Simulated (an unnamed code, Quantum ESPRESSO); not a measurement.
# TiRu (Pm-3m): what goes wrong in a phonon run

Wanted: the program's answer to mistakes in the inputs for TiRu (Pm-3m).

Method: DFT LDA, scalar-relativistic, plane waves, PseudoDojo norm-conserving pseudopotentials, in Quantum ESPRESSO 7.5.

## (1) Set-up

Symmetry: Pm-3m, No. 221, cubic system. Conventional cell: a = 3.023 Å, b = 3.023 Å, c = 3.023 Å, α = 90.00°, β = 90.00°, γ = 90.00°. Nearest to Ti lie 8 Ru at 2.62 Å. Ru has 8 Ti at 2.62 Å nearest. Farther neighbours are not listed.

Coordinates:

```
CELL_PARAMETERS angstrom
3.02259 0.00000 0.00000
0.00000 3.02259 0.00000
0.00000 0.00000 3.02259
ATOMIC_POSITIONS crystal
Ti 0.50000 0.50000 0.50000
Ru 0.00000 0.00000 0.00000
```

## (2) Self-consistent run for the response

The response is built on this ground state, so it is converged far tighter than an energy would need. Occupations are smeared.

The input, scf.in:

```
&control
   calculation = 'scf'
   prefix = 'x'
   outdir = './tmp'
   pseudo_dir = './pseudo'
   tprnfor = .true.
   tstress = .true.
/
&system
   ibrav = 1
   celldm(1) = 5.71187331
   nat = 2
   ntyp = 2
   ecutwfc = 88.0
   occupations = 'smearing'
   smearing = 'mv'
   degauss = 0.02
/
&electrons
   conv_thr = 1.0d-12
   mixing_beta = 0.7
   electron_maxstep = 100
/
ATOMIC_SPECIES
 Ti     47.8670  Ti.upf
 Ru    101.0700  Ru.upf
ATOMIC_POSITIONS crystal
 Ti     0.500000000   0.500000000   0.500000000
 Ru     0.000000000   0.000000000   0.000000000
K_POINTS automatic
 12 12 12 0 0 0
```

On the command line:

```sh
OMP_NUM_THREADS=1 mpirun -n 4 pw.x -nk 4 -in scf.in > scf.out
```

Log:

```text
[banners, grids, parts of the stress and lines that vanish by symmetry left out]
Program PWSCF v.7.5
     bravais-lattice index     =            1
     lattice parameter (alat)  =       5.7119  a.u.
[...]
kinetic-energy cutoff     =      88.0000  Ry
     charge density cutoff     =     352.0000  Ry
     scf convergence threshold =      1.0E-12
[...]
Exchange-correlation= SLA  PW   NOGX NOGC
                           (   1   4   0   0   0   0   0)
[...]
48 Sym. Ops., with inversion, found
[...]
number of k points=    84  Marzari-Vanderbilt smearing, width (Ry)=  0.0200
[...]
End of self-consistent calculation
[...]
the Fermi energy is    20.1416 ev
!    total energy              =    -321.06916399 Ry
[...]
convergence has been achieved in  22 iterations
[...]
atom    1 type  1   force =     0.00000000    0.00000000    0.00000000
     atom    2 type  2   force =     0.00000000    0.00000000    0.00000000
     Total force =     0.000000     Total SCF correction =     0.000000
[...]
total   stress  (Ry/bohr**3)                   (kbar)     P=       -0.21
[...]
XML data file, charge density, pseudopotentials, collected wavefunctions

   JOB DONE.
```

Run time: 24 s. Hardware: 4 MPI ranks of Arm Neoverse V2, shared host; 94 s of CPU time.

This step gave:

```yaml
volume_per_atom: 13.81 Å³
pressure: -0.021 GPa
gap_on_the_k_mesh: 0 eV
```

The cell stands at -0.021 GPa, close enough for phonons.

## (3) Linear response at Γ

At q = 0 one unit cell holds all displacements; symmetry groups them into irreducible representations that are solved one by one. With smeared occupations no response to a homogeneous field can be asked.

The input, ph.in:

```
phonons
&inputph
   prefix = 'x'
   outdir = './tmp'
   fildyn = 'g.dyn'
   tr2_ph = 1.0d-18
   alpha_mix(1) = 0.4
   nmix_ph = 8
/
0.000000000000 0.000000000000 0.000000000000
```

On the command line:

```sh
OMP_NUM_THREADS=1 mpirun -n 4 ph.x -nk 4 -in ph.in > ph.out
```

Log:

```text
[banners, grids, parts of the stress and lines that vanish by symmetry left out]
[banner, memory and clock lines left out]
Program PHONON v.7.5

     ./tmp/x.save/

     IMPORTANT: XC functional enforced from input :
     Exchange-correlation= PW
                           (   1   4   0   0   0   0   0)
     Any further DFT definition will be discarded
     Please, verify this is what you really want

     G-vector sticks info

     Reading collected, re-writing distributed wavefunctions in ./tmp/

     Number and degeneracy of irreps per q-point
       N         xq(1)         xq(2)         xq(3)   N irreps
       1   0.000000000   0.000000000   0.000000000       2
        3   3

     Calculation of q =    0.0000000   0.0000000   0.0000000

     phonons

     bravais-lattice index     =            1
     lattice parameter (alat)  =       5.7119  a.u.
     unit-cell volume          =     186.3527 (a.u.)^3
     number of atoms/cell      =            2
     number of atomic types    =            2
     kinetic-energy cut-off    =      88.0000  Ry
     charge density cut-off    =     352.0000  Ry
     convergence threshold     =      1.0E-18
     beta                      =       0.4000
     number of iterations used =            8
     Exchange-correlation= PW
                           (   1   4   0   0   0   0   0)

     celldm(1)=    5.71187  celldm(2)=    0.00000  celldm(3)=    0.00000
     celldm(4)=    0.00000  celldm(5)=    0.00000  celldm(6)=    0.00000

     crystal axes: (cart. coord. in units of alat)
               a(1) = (  1.0000  0.0000  0.0000 )
               a(2) = (  0.0000  1.0000  0.0000 )
               a(3) = (  0.0000  0.0000  1.0000 )

     reciprocal axes: (cart. coord. in units 2 pi/alat)
               b(1) = (  1.0000  0.0000  0.0000 )
               b(2) = (  0.0000  1.0000  0.0000 )
               b(3) = (  0.0000  0.0000  1.0000 )

     Atoms inside the unit cell:

     Cartesian axes

     site n.  atom      mass           positions (alat units)
        1  Ti     47.8670   tau(    1) = (    0.50000    0.50000    0.50000  )
        2  Ru    101.0700   tau(    2) = (    0.00000    0.00000    0.00000  )

     Computing dynamical matrix for
                    q = (   0.0000000   0.0000000   0.0000000 )

     49 Sym.Ops. (with q -> -q+G )

     G cutoff =  290.8975  (  20719 G-vectors)     FFT grid: ( 36, 36, 36)

     number of k points=    84  Marzari-Vanderbilt smearing, width (Ry)=  0.0200
                       cart. coord. in units 2pi/alat
        k(    1) = (   0.0000000   0.0000000   0.0000000), wk =   0.0011574
        k(    2) = (   0.0000000   0.0000000   0.0833333), wk =   0.0069444
        k(    3) = (   0.0000000   0.0000000   0.1666667), wk =   0.0069444
        [... further k-points left out ...]

     PseudoPot. # 1 for Ti read from file:
     ./pseudo/Ti.upf
     Pseudo is Norm-conserving + core correction, Zval = 12.0
     Using radial grid of 1568 points,  6 beta functions with:
                l(1) =   0
                l(2) =   0
                l(3) =   1
                l(4) =   1
                l(5) =   2
                l(6) =   2

     PseudoPot. # 2 for Ru read from file:
     ./pseudo/Ru.upf
     Pseudo is Norm-conserving + core correction, Zval = 16.0
     Using radial grid of 1548 points,  6 beta functions with:
                l(1) =   0
                l(2) =   0
                l(3) =   1
                l(4) =   1
                l(5) =   2
                l(6) =   2

     Mode symmetry, O_h (m-3m)  point group:

     Atomic displacements:
     There are    2 irreducible representations

     Representation     1      3 modes -  To be done

     Representation     2      3 modes -  To be done

     Alpha used in Ewald sum =   2.8000

     Representation #   1 modes #   1   2   3

     Self-consistent Calculation
      iter #   1   av.it.:   8.9
      thresh= 1.000E-02 alpha_mix =  0.400 |ddv_scf|^2 =  8.910E-06
      iter #   2   av.it.:  12.9
      thresh= 2.985E-04 alpha_mix =  0.400 |ddv_scf|^2 =  2.308E-07
      iter #   3   av.it.:  13.2
      thresh= 4.804E-05 alpha_mix =  0.400 |ddv_scf|^2 =  1.259E-08
      iter #   4   av.it.:  13.3
      thresh= 1.122E-05 alpha_mix =  0.400 |ddv_scf|^2 =  6.122E-10
      iter #   5   av.it.:  14.3
      thresh= 2.474E-06 alpha_mix =  0.400 |ddv_scf|^2 =  7.119E-12
      iter #   6   av.it.:  13.9
      thresh= 2.668E-07 alpha_mix =  0.400 |ddv_scf|^2 =  5.781E-13
      iter #   7   av.it.:  14.3
      thresh= 7.603E-08 alpha_mix =  0.400 |ddv_scf|^2 =  3.435E-15
      iter #   8   av.it.:  14.7
      thresh= 5.861E-09 alpha_mix =  0.400 |ddv_scf|^2 =  1.934E-16
      iter #   9   av.it.:  13.9
      thresh= 1.391E-09 alpha_mix =  0.400 |ddv_scf|^2 =  6.718E-18
      iter #  10   av.it.:  14.3
      thresh= 2.592E-10 alpha_mix =  0.400 |ddv_scf|^2 =  3.490E-20

     End of self-consistent calculation

     Convergence has been achieved

     Representation #   2 modes #   4   5   6

     Self-consistent Calculation
      iter #   1   av.it.:   8.4
      thresh= 1.000E-02 alpha_mix =  0.400 |ddv_scf|^2 =  5.367E-06
      iter #   2   av.it.:  12.7
      thresh= 2.317E-04 alpha_mix =  0.400 |ddv_scf|^2 =  1.530E-07
      iter #   3   av.it.:  12.9
      thresh= 3.911E-05 alpha_mix =  0.400 |ddv_scf|^2 =  6.886E-09
      iter #   4   av.it.:  13.3
      thresh= 8.298E-06 alpha_mix =  0.400 |ddv_scf|^2 =  3.119E-10
      iter #   5   av.it.:  14.3
      thresh= 1.766E-06 alpha_mix =  0.400 |ddv_scf|^2 =  3.328E-12
      iter #   6   av.it.:  13.8
      thresh= 1.824E-07 alpha_mix =  0.400 |ddv_scf|^2 =  3.236E-13
      iter #   7   av.it.:  14.3
      thresh= 5.689E-08 alpha_mix =  0.400 |ddv_scf|^2 =  6.452E-15
      iter #   8   av.it.:  14.4
      thresh= 8.033E-09 alpha_mix =  0.400 |ddv_scf|^2 =  1.102E-16
      iter #   9   av.it.:  14.1
      thresh= 1.050E-09 alpha_mix =  0.400 |ddv_scf|^2 =  4.037E-18
      iter #  10   av.it.:  14.5
      thresh= 2.009E-10 alpha_mix =  0.400 |ddv_scf|^2 =  5.404E-20

     End of self-consistent calculation

     Convergence has been achieved

     Number of q in the star =    1
     List of q in the star:
          1   0.000000000   0.000000000   0.000000000

     Diagonalizing the dynamical matrix

     q = (    0.000000000   0.000000000   0.000000000 )

 **************************************************************************
     freq (    1) =       0.010527 [THz] =       0.351147 [cm-1]
     freq (    2) =       0.010527 [THz] =       0.351147 [cm-1]
     freq (    3) =       0.010527 [THz] =       0.351147 [cm-1]
     freq (    4) =       6.956753 [THz] =     232.052305 [cm-1]
     freq (    5) =       6.956753 [THz] =     232.052305 [cm-1]
     freq (    6) =       6.956753 [THz] =     232.052305 [cm-1]
 **************************************************************************

     Mode symmetry, O_h (m-3m)  point group:

     freq (   1-   3) =          0.4  [cm-1]   --> T_1u G_15  G_4- I
     freq (   4-   6) =        232.1  [cm-1]   --> T_1u G_15  G_4- I
```

The job ended after 3.6 min (4 MPI ranks).

This step gave:

- largest acoustic frequency at the zone centre before the sum rule: 0.35 cm⁻¹
- highest optical zone-centre mode (no LO-TO term): 232.1 cm⁻¹
- lowest optical zone-centre mode: 232.1 cm⁻¹

The acoustic modes at Γ come out as far as 0.3 cm⁻¹ from zero, where they should vanish, a small numerical error.

## (4) Response at one wavevector: a field response off the zone centre

It starts from a fresh copy of the ground state of step 2.

The input, ph.in:

```
phonons
&inputph
   prefix = 'x'
   outdir = './tmp'
   fildyn = 'b.dyn'
   tr2_ph = 1.0d-18
   epsil = .true.
   alpha_mix(1) = 0.4
   nmix_ph = 8
/
0.300000000000 0.000000000000 0.000000000000
```

Log:

```text
[banner, memory and clock lines left out]
Program PHONON v.7.5

 %%%%%%%%%%%%%%%%%%%%%%%%%%%%%%%%%%%%%%%%%%%%%%%%%%%%%%%%%%%%%%%%%%%%%%%%%%%%%%
     Error in routine phq_readin (1):
     gamma is needed for elec.field
 %%%%%%%%%%%%%%%%%%%%%%%%%%%%%%%%%%%%%%%%%%%%%%%%%%%%%%%%%%%%%%%%%%%%%%%%%%%%%%

     stopping ...
```

Run time: 0.5 s. Hardware: 4 MPI ranks.

The program refused the input: “Error in routine phq_readin (1): gamma is needed for elec.field”.

The fault: a field response off the zone centre.

A homogeneous field has q = 0; epsil belongs to the run at Γ.

## (5) Response at one wavevector: a threshold far too loose

It starts from a fresh copy of the ground state of step 2.

The input, ph.in:

```
phonons
&inputph
   prefix = 'x'
   outdir = './tmp'
   fildyn = 'b.dyn'
   tr2_ph = 1.0d-04
   alpha_mix(1) = 0.4
   nmix_ph = 8
/
0.500000000043 0.000000000000 0.500000000043
```

Log:

```text
[banners, grids, parts of the stress and lines that vanish by symmetry left out]
[banner, memory and clock lines left out]
Program PHONON v.7.5

     ./tmp/x.save/

     IMPORTANT: XC functional enforced from input :
     Exchange-correlation= PW
                           (   1   4   0   0   0   0   0)
     Any further DFT definition will be discarded
     Please, verify this is what you really want

     G-vector sticks info

     Reading collected, re-writing distributed wavefunctions in ./tmp/

     Number and degeneracy of irreps per q-point
       N         xq(1)         xq(2)         xq(3)   N irreps
       1   0.500000000   0.000000000   0.500000000       4
        1   1   2   2

     Calculation of q =    0.5000000   0.0000000   0.5000000

     G-vector sticks info

     Title:
     phonons

     bravais-lattice index     =            1
     lattice parameter (alat)  =       5.7119  a.u.
     unit-cell volume          =     186.3527 (a.u.)^3
     number of atoms/cell      =            2
     number of atomic types    =            2
     number of electrons       =        28.00
     number of Kohn-Sham states=           18
     kinetic-energy cutoff     =      88.0000  Ry
     charge density cutoff     =     352.0000  Ry
     Exchange-correlation= PW
                           (   1   4   0   0   0   0   0)

     celldm(1)=   5.711873  celldm(2)=   0.000000  celldm(3)=   0.000000
     celldm(4)=   0.000000  celldm(5)=   0.000000  celldm(6)=   0.000000

     crystal axes: (cart. coord. in units of alat)
               a(1) = (   1.000000   0.000000   0.000000 )
               a(2) = (   0.000000   1.000000   0.000000 )
               a(3) = (   0.000000   0.000000   1.000000 )

     reciprocal axes: (cart. coord. in units 2 pi/alat)
               b(1) = (  1.000000  0.000000  0.000000 )
               b(2) = (  0.000000  1.000000  0.000000 )
               b(3) = (  0.000000  0.000000  1.000000 )

     PseudoPot. # 1 for Ti read from file:
     ./pseudo/Ti.upf
     Pseudo is Norm-conserving + core correction, Zval = 12.0
     Using radial grid of 1568 points,  6 beta functions with:
                l(1) =   0
                l(2) =   0
                l(3) =   1
                l(4) =   1
                l(5) =   2
                l(6) =   2

     PseudoPot. # 2 for Ru read from file:
     ./pseudo/Ru.upf
     Pseudo is Norm-conserving + core correction, Zval = 16.0
     Using radial grid of 1548 points,  6 beta functions with:
                l(1) =   0
                l(2) =   0
                l(3) =   1
                l(4) =   1
                l(5) =   2
                l(6) =   2

     atomic species   valence    mass     pseudopotential
     Ti               12.00    47.86700     Ti( 1.00)
     Ru               16.00   101.07000     Ru( 1.00)

     48 Sym. Ops., with inversion, found

   Cartesian axes

     site n.     atom                  positions (alat units)
         1        Ti     tau(   1) = (   0.5000000   0.5000000   0.5000000  )
         2        Ru     tau(   2) = (   0.0000000   0.0000000   0.0000000  )

     number of k points=   392  Marzari-Vanderbilt smearing, width (Ry)=  0.0200

     Number of k-points >= 100: set verbosity='high' to print them.

     Dense  grid:    20719 G-vectors     FFT dimensions: (  36,  36,  36)

     The potential is recalculated from file :
     .x.save/charge-density

     Starting wfcs are   20 atomic wfcs

     Band Structure Calculation
     Davidson diagonalization with overlap

     ethr =  3.57E-11,  avg # of iterations = 15.6

     End of band structure calculation

     Number of k-points >= 100: set verbosity='high' to print the bands.

     the Fermi energy is    20.1416 ev

     Writing config to output data dir .x.save/ :
     XML data file

     phonons

     bravais-lattice index     =            1
     lattice parameter (alat)  =       5.7119  a.u.
     unit-cell volume          =     186.3527 (a.u.)^3
     number of atoms/cell      =            2
     number of atomic types    =            2
     kinetic-energy cut-off    =      88.0000  Ry
     charge density cut-off    =     352.0000  Ry
     convergence threshold     =      1.0E-04
     beta                      =       0.4000
     number of iterations used =            8
     Exchange-correlation= PW
                           (   1   4   0   0   0   0   0)

     celldm(1)=    5.71187  celldm(2)=    0.00000  celldm(3)=    0.00000
     celldm(4)=    0.00000  celldm(5)=    0.00000  celldm(6)=    0.00000

     crystal axes: (cart. coord. in units of alat)
               a(1) = (  1.0000  0.0000  0.0000 )
               a(2) = (  0.0000  1.0000  0.0000 )
               a(3) = (  0.0000  0.0000  1.0000 )

     reciprocal axes: (cart. coord. in units 2 pi/alat)
               b(1) = (  1.0000  0.0000  0.0000 )
               b(2) = (  0.0000  1.0000  0.0000 )
               b(3) = (  0.0000  0.0000  1.0000 )

     Atoms inside the unit cell:

     Cartesian axes

     site n.  atom      mass           positions (alat units)
        1  Ti     47.8670   tau(    1) = (    0.50000    0.50000    0.50000  )
        2  Ru    101.0700   tau(    2) = (    0.00000    0.00000    0.00000  )

     Computing dynamical matrix for
                    q = (   0.5000000   0.0000000   0.5000000 )

     17 Sym.Ops. (with q -> -q+G )

     G cutoff =  290.8975  (  20719 G-vectors)     FFT grid: ( 36, 36, 36)

     number of k points=   392  Marzari-Vanderbilt smearing, width (Ry)=  0.0200

     PseudoPot. # 1 for Ti read from file:
     ./pseudo/Ti.upf
     Pseudo is Norm-conserving + core correction, Zval = 12.0
     Using radial grid of 1568 points,  6 beta functions with:
                l(1) =   0
                l(2) =   0
[...]
l(6) =   2

     PseudoPot. # 2 for Ru read from file:
     ./pseudo/Ru.upf
     Pseudo is Norm-conserving + core correction, Zval = 16.0
     Using radial grid of 1548 points,  6 beta functions with:
                l(1) =   0
                l(2) =   0
                l(3) =   1
                l(4) =   1
                l(5) =   2
                l(6) =   2

     Mode symmetry, D_4h(4/mmm) point group:

     Atomic displacements:
     There are    4 irreducible representations

     Representation     1      1 modes -  To be done

     Representation     2      1 modes -  To be done

     Representation     3      2 modes -  To be done

     Representation     4      2 modes -  To be done

     Message from routine init_vloc:
     Interpolation table for Vloc re-allocated

     Alpha used in Ewald sum =   2.8000

     Representation #   1 mode #   1

     Self-consistent Calculation

      iter #   1   av.it.:   8.4
      thresh= 1.000E-02 alpha_mix =  0.400 |ddv_scf|^2 =  4.808E-05

     End of self-consistent calculation

     Convergence has been achieved

     Representation #   2 mode #   2

     Self-consistent Calculation

      iter #   1   av.it.:   8.0
      thresh= 1.000E-02 alpha_mix =  0.400 |ddv_scf|^2 =  3.135E-05

     End of self-consistent calculation

     Convergence has been achieved

     Representation #   3 modes #   3   4

     Self-consistent Calculation

      iter #   1   av.it.:   9.6
      thresh= 1.000E-02 alpha_mix =  0.400 |ddv_scf|^2 =  1.278E-04

      iter #   2   av.it.:  12.4
      thresh= 1.130E-03 alpha_mix =  0.400 |ddv_scf|^2 =  1.186E-05

     End of self-consistent calculation

     Convergence has been achieved

     Representation #   4 modes #   5   6

     Self-consistent Calculation

      iter #   1   av.it.:   9.1
      thresh= 1.000E-02 alpha_mix =  0.400 |ddv_scf|^2 =  6.853E-05

     End of self-consistent calculation

     Convergence has been achieved

     Number of q in the star =    3
     List of q in the star:
          1   0.500000000   0.000000000   0.500000000
          2   0.000000000   0.500000000   0.500000000
          3   0.500000000   0.500000000   0.000000000

     Diagonalizing the dynamical matrix

     q = (    0.500000000   0.000000000   0.500000000 )

 **************************************************************************
     freq (    1) =    -176.263624 [THz] =   -5879.521611 [cm-1]
     freq (    2) =    -176.263624 [THz] =   -5879.521611 [cm-1]
     freq (    3) =    -131.835612 [THz] =   -4397.562663 [cm-1]
     freq (    4) =    -106.906537 [THz] =   -3566.018228 [cm-1]
     freq (    5) =      62.812124 [THz] =    2095.186944 [cm-1]
     freq (    6) =      62.812124 [THz] =    2095.186944 [cm-1]
 **************************************************************************

     Mode symmetry, D_4h(4/mmm) point group:

     freq (   1-   2) =      -5879.5  [cm-1]   --> E_u  X_5' M_5'
     freq (   3-   3) =      -4397.6  [cm-1]   --> B_1u X_2' M_2'
     freq (   4-   4) =      -3566.0  [cm-1]   --> A_2u X_4' M_4'
     freq (   5-   6) =       2095.2  [cm-1]   --> E_u  X_5' M_5'
```

Wall time 79 s (4 MPI ranks).

The program raised no error, yet the settings are not those of a careful run.

The fault: a threshold far too loose.

The self-consistent response stops after a few iterations; the threshold belongs many orders lower.

## (6) What came out

```
A field response off the zone centre (ph.x) : refused: Error in routine phq_readin (1): gamma is needed for elec.field
A threshold far too loose (ph.x)            : ran to the end
```

An error message ends the chain for a field response off the zone centre. It runs on without an error for a threshold far too loose; there the results, not the exit status, have to be read.

[Host names and launcher messages were left out of these logs when they were recorded.]

[Logs are printed without paths, hosts, clocks, repeated set-up lines and the standing remarks that a program may print on its own settings, such as how far it seeks lower states.]

[Hosts, paths, dates, database ids (printed as entryN), source tags and the programs' standing remarks are cut or masked in the printed files.]
